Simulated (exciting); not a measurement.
Consider NaMgF3, space group Pm-3m.

```xyz
5
Lattice="3.9508 0.0000 0.0000 0.0000 3.9508 0.0000 0.0000 0.0000 3.9508" Properties=species:S:1:pos:R:3 pbc="T T T"
Mg    1.9754    1.9754    1.9754
Na    0.0000    0.0000    0.0000
F     0.0000    1.9754    1.9754
F     1.9754    0.0000    1.9754
F     1.9754    1.9754    0.0000
```

Absorber: atom 1, with 6 F at 1.98 Å (octahedral, site symmetry m-3m). Method: exciting, all-electron LAPW+lo, LDA, exchange and screened direct term (singlet BSE), 4×4×4 shifted k points, 23 conduction bands, |G+q| up to 3 bohr⁻¹, full RPA screening with nempty = 47, Lorentzian half width 0.45 eV.

Q: Predict the Mg K near-edge structure at this level.

Bound core exciton? Yes on this mesh: the first bright state (over 5 % of the brightest) lies at -0.75 eV from the Kohn–Sham onset and at -1.10 eV from the lowest bare transition of its own mesh; weaker or dark states reach down to -1.87 eV. Maxima (height): 3.2 eV (0.87), 5.5 eV (1.00) and 11.5 eV (0.39).

Energy from the Kohn–Sham onset, core level to the lowest empty state found on the meshes used; Im ε in relative units:

```csv
E (eV),Im ε
-3.0,0.02
-2.5,0.03
-2.0,0.04
-1.5,0.05
-1.0,0.08
-0.5,0.15
0.0,0.21
0.5,0.25
1.0,0.33
1.5,0.37
2.0,0.47
2.5,0.67
3.0,0.85
3.5,0.82
4.0,0.76
4.5,0.75
5.0,0.85
5.5,1.00
6.0,0.79
6.5,0.73
7.0,0.63
7.5,0.46
8.0,0.34
8.5,0.27
9.0,0.25
9.5,0.27
10.0,0.31
10.5,0.34
11.0,0.36
11.5,0.39
12.0,0.36
12.5,0.35
13.0,0.33
13.5,0.34
14.0,0.31
14.5,0.24
15.0,0.22
15.5,0.19
16.0,0.15
16.5,0.11
17.0,0.09
17.5,0.08
18.0,0.06
18.5,0.05
19.0,0.05
19.5,0.05
20.0,0.05
20.5,0.05
```

Binding energies aren't converged on 64 k points, and fine structure above the first lines is partly noise of the mesh. The kernel cutoff is low for a compact core orbital, so the effect of exchange is a lower bound. The zero comes from the unshifted 4×4×4 ground-state mesh; it is exact only where the band minimum lies on that mesh. The Kohn–Sham onset, 1249 eV, is no photon energy (tabulated edge of the element: 1303 eV): the scale needs a rigid shift. Bands and screening come from semilocal DFT, whose small gap overscreens. Vibrations and energy-dependent lifetimes are left out. The structure is a Materials Project entry, computed there, and may be a hypothetical form.

Wall times in the study that this comes from, which may hold more runs than are used here (exciting, LDA, LAPW, NaMgF3, 5 atoms, k-mesh 4×4×4), all on 2 MPI ranks of Arm Neoverse V2, shared host:

| run | empty bands | runs | wall time |
| --- | --- | --- | --- |
| SCF | – | 2 | 58 to 60 s each |
| core-level BSE | 23 | 1 | 23 min |

Each time is that of one step. Some steps read the files of earlier runs, which need not all be listed here.

[Banner, clock and machine lines of the logs are left out without a mark of their own.]

[Logs are printed without paths, hosts, clocks, repeated set-up lines and the standing remarks that a program may print on its own settings, such as how far it seeks lower states.]

[Hosts, paths, dates, database ids (printed as entryN), source tags and the programs' standing remarks are cut or masked in the printed files.]
